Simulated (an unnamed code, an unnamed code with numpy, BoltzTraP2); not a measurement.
# WS2 (Tungstenite): deformation potentials from strained cells, part 2 of 2

What does a small strain do to the gap and valleys of WS2 (Tungstenite)? The cell was relaxed beforehand at this level; its volume lies 4.8 % under that of the starting entry.

unnamed code; DFT PBEsol+D4, scalar-relativistic, plane waves, PAW.

So far. Step 5 (Strained cell: uniform, -0.5 %): The pressure is 1.35 GPa.

**9. Strained cell: along z, -0.5 %**

The opposite sign, so that central differences cancel the even orders.

File input.yaml:

```yaml
crystal:
  lattice:
    - [1.5654994936, 0.903841554, 5.936574508]
    - [-1.5654994936, 0.903841554, 5.936574508]
    - [0.0, -1.8076831081, 5.936574508]
  atoms:
    - { symbol: W, position: [0.9993487175, -0.0006512825, -0.0006512825] }
    - { symbol: S, position: [0.7535998049, 0.7535998049, 0.7535998049] }
    - { symbol: S, position: [0.5783514776, 0.5783514776, 0.5783514776] }
kpoints:
  mp_grid: { grid: [9, 9, 9] }
hamiltonian:
  xc: pbesol
  dispersion: d4
scf:
  occupations: { method: gaussian, width: 0.01 }
  n_extra_bands: 6
output:
  forces: true
  stress: true
  eigenvalues: true
  eigenstates:
    kpoints:
      - [0.0, -0.180780121, 0.180780121]
      - [-0.180780121, 0.0, 0.180780121]
      - [-0.180780121, 0.180780121, 0.0]
      - [-0.166753433, 0.5, 0.166753433]
      - [-0.166753433, 0.166753433, 0.5]
      - [0.5, -0.166753433, 0.166753433]
      - [0.5, 0.5, 0.5]
  write_potential: true
  volumetric_format: npy
relax:
  adjacent_minimum: "off"
  f_tol: 0.002
  max_steps: 30
```

The run is started by

```bash
> dft run input.yaml --threads 2 --pin off --max-ram 5120MiB --backend cpu --events-out ev --progress --plain --runs-dir out
```

Numbers of over 12 decimals in the logs are rounded to 6 here.

What it wrote:

```text
[...]
Crystal: 3 atoms, lattice volume = 50.400 Å³
Basis set: ecut = 420 eV, 991 PW (Γ), FFT grids on a1−a2, a2, −a2+a3, exchange–correlation on 48×90×48 points (8 copies of the dense FFT grid, shifted against one another)
Bands: 19, of which v1, the nominal top of the filled ones, is band 13 counted from 1 (12 counted from 0)
Symmetry: 6 space group operations
[...]
k-point 84: bands = [... 9 lower, 9.2409, 10.0411, 10.3290, 12.2547, 14.7624, 14.7791, 14.9530, 15.3842, ... 2 higher]
--- Relaxed structure (4 steps of the walk, 4 accepted, 0 SCFs on fresh bases) ---
  F+E_penalty+E_count = -12029.86034590 eV   max|allowed force component| = 3.673e-4 eV/Å
  atoms:
    - { symbol: W, position: [0.999351, -0.000649008, -0.000649008] }
    - { symbol: S, position: [0.754000, 0.754000, 0.754000] }
    - { symbol: S, position: [0.577949, 0.577949, 0.577949] }
[key lines of the parts left out:]
SCF converged after 6 iterations
Free energy (F): -12029.860346 eV
Fermi energy:    13.174791 eV
P = ⅓ Tr σ = 0.1699 GPa (1.699 kbar)
```

Run time: 5 s. Hardware: 2 threads of AMD EPYC 9R45, shared host; peak memory 0.47 GiB; 9.7 s of CPU time.

From the run's Fermi level; bands 1 to 13 are filled. Levels at the listed points:

| k1 | k2 | k3 | band 11 (eV) | band 12 (eV) | band 13 (eV) | band 14 (eV) | band 15 (eV) | band 16 (eV) |
| --- | --- | --- | --- | --- | --- | --- | --- | --- |
| 0 | -0.1808 | 0.1808 | -3.646 | -2.47 | -2.123 | 0.3185 | 1.74 | 2.155 |
| -0.1808 | 0 | 0.1808 | -3.646 | -2.47 | -2.123 | 0.3185 | 1.74 | 2.155 |
| -0.1808 | 0.1808 | 0 | -3.646 | -2.47 | -2.123 | 0.3185 | 1.74 | 2.155 |
| -0.1668 | 0.5 | 0.1668 | -4.663 | -3.688 | -1.264 | 0.723 | 1.809 | 2.97 |
| -0.1668 | 0.1668 | 0.5 | -4.663 | -3.688 | -1.264 | 0.723 | 1.809 | 2.97 |
| 0.5 | -0.1668 | 0.1668 | -4.663 | -3.688 | -1.264 | 0.723 | 1.809 | 2.97 |
| 0.5 | 0.5 | 0.5 | -2.805 | -2.805 | -0.4441 | 1.739 | 1.739 | 1.847 |

The relaxation ends 0.4 meV an atom lower, with a largest force component of 3.7e-4 eV/Å.

**10. Deformation potentials**

Levels of different cells share no zero. Differences between bands need none; single edges are taken against a deep semicore band.

This step: DFT PBEsol+D4, scalar-relativistic, plane waves, PAW (unnamed code with numpy post-processing).

This step gave:

```
modulus for uniform scaling (Voigt)     : 86.8 GPa
conduction volume potential             : 4.027 eV, from the deepest semicore band
valence volume potential                : 1.679 eV, from the deepest semicore band
longitudinal constants                  : 267.8, 267.8, 61.9 GPa, along x, y and z of the run's Cartesian frame, ions relaxed
effective acoustic potentials           : 4.15, 5.11 eV, electrons and holes, as the scattering model takes them: the volume part, with a shear part where a uniaxial potential or b and d were obtained; below cubic symmetry the r.m.s. over the strain directions that were run, each counted once
bulk modulus                            : 51.4 GPa
volume deformation potential of the gap : 2.348 eV, dE_gap/dlnV
pressure coefficient of the gap         : -85.7 meV/GPa
```

Central differences at +-0.005; hydro per unit volume strain; mean over a degenerate set; potential at the nuclei: smooth potential under a Gaussian of 0.2 Å, mean over atoms; neither reference gives absolute potentials. Deformation, by row:

| strain | band | point | kx (Å⁻¹) | ky (Å⁻¹) | kz (Å⁻¹) | dE/d(strain), from the electrostatic potential at the nuclei (eV) | the same from the deepest semicore band (eV) | lowest branch less the mean (eV) | highest branch less the mean (eV) |
| --- | --- | --- | --- | --- | --- | --- | --- | --- | --- |
| hydro | conduction | (0,0.18,-0.18) | 0.363 | -0.628 | 0 | - | 4.027 | - | - |
| hydro | conduction | (0.17,0.5,-0.17) | 0.669 | -1.159 | -0.176 | - | -3.607 | - | - |
| hydro | valence | T | 0 | 0 | -0.527 | - | 1.679 | - | - |
| xx | conduction | (0,0.18,-0.18) | 0.363 | -0.628 | 0 | - | 5.575 | - | - |
| xx | conduction | (0,0.18,-0.18) | -0.726 | 0 | 0 | - | 6.399 | - | - |
| xx | conduction | (0.17,0.5,-0.17) | 0.669 | -1.159 | -0.176 | - | -5.828 | - | - |
| xx | conduction | (0.17,0.5,-0.17) | -0.669 | 1.159 | -0.176 | - | -5.806 | - | - |
| xx | valence | T | 0 | 0 | -0.527 | - | 5.089 | - | - |
| zz | conduction | (0,0.18,-0.18) | 0.363 | -0.628 | 0 | - | 0.403 | - | - |
| zz | conduction | (0.17,0.5,-0.17) | 0.669 | -1.159 | -0.176 | - | 0.785 | - | - |
| zz | valence | T | 0 | 0 | -0.527 | - | -5.122 | - | - |

One per cent more volume, by uniform scaling, moves the gap of 0.79 eV by +23 meV.

**11. Summary of results**

| Property | Result |
| --- | --- |
| modulus for uniform scaling (Voigt) | 86.8 GPa |
| conduction volume potential | 4.027 eV, from the deepest semicore band |
| valence volume potential | 1.679 eV, from the deepest semicore band |
| longitudinal constants | 267.8, 267.8, 61.9 GPa, along x, y and z of the run's Cartesian frame, ions relaxed |
| effective acoustic potentials | 4.15, 5.11 eV, electrons and holes, as the scattering model takes them: the volume part, with a shear part where a uniaxial potential or b and d were obtained; below cubic symmetry the r.m.s. over the strain directions that were run, each counted once |
| bulk modulus | 51.4 GPa |
| volume deformation potential of the gap | 2.348 eV, dE_gap/dlnV |
| pressure coefficient of the gap | -85.7 meV/GPa |

What this shows: The gap changes by 2.35 eV per unit of uniform volume strain, and by -86 meV per GPa of hydrostatic pressure. Uniform shrinking of the cell narrows the gap. Pressure strains the axes unevenly, the soft one most, so the pressure coefficient follows from the strain along each axis and is not the volume potential over the bulk modulus. Differences between bands need no reference. Shifts of a single edge depend on the reference, and the one used here is not absolute. Spin–orbit coupling is left out, which can shift and split bands of the heavier elements. Below cubic symmetry pressure strains the axes unequally, so the pressure coefficient is built from the potentials along the axes and differs from −a/B.

[Launcher and loader lines and one remark on files are left out of these logs.]

[Logs are printed without paths, hosts, clocks, repeated set-up lines and the standing remarks that a program may print on its own settings, such as how far it seeks lower states.]

[Hosts, paths, dates, database ids (printed as entryN), source tags and the programs' standing remarks are cut or masked in the printed files.]
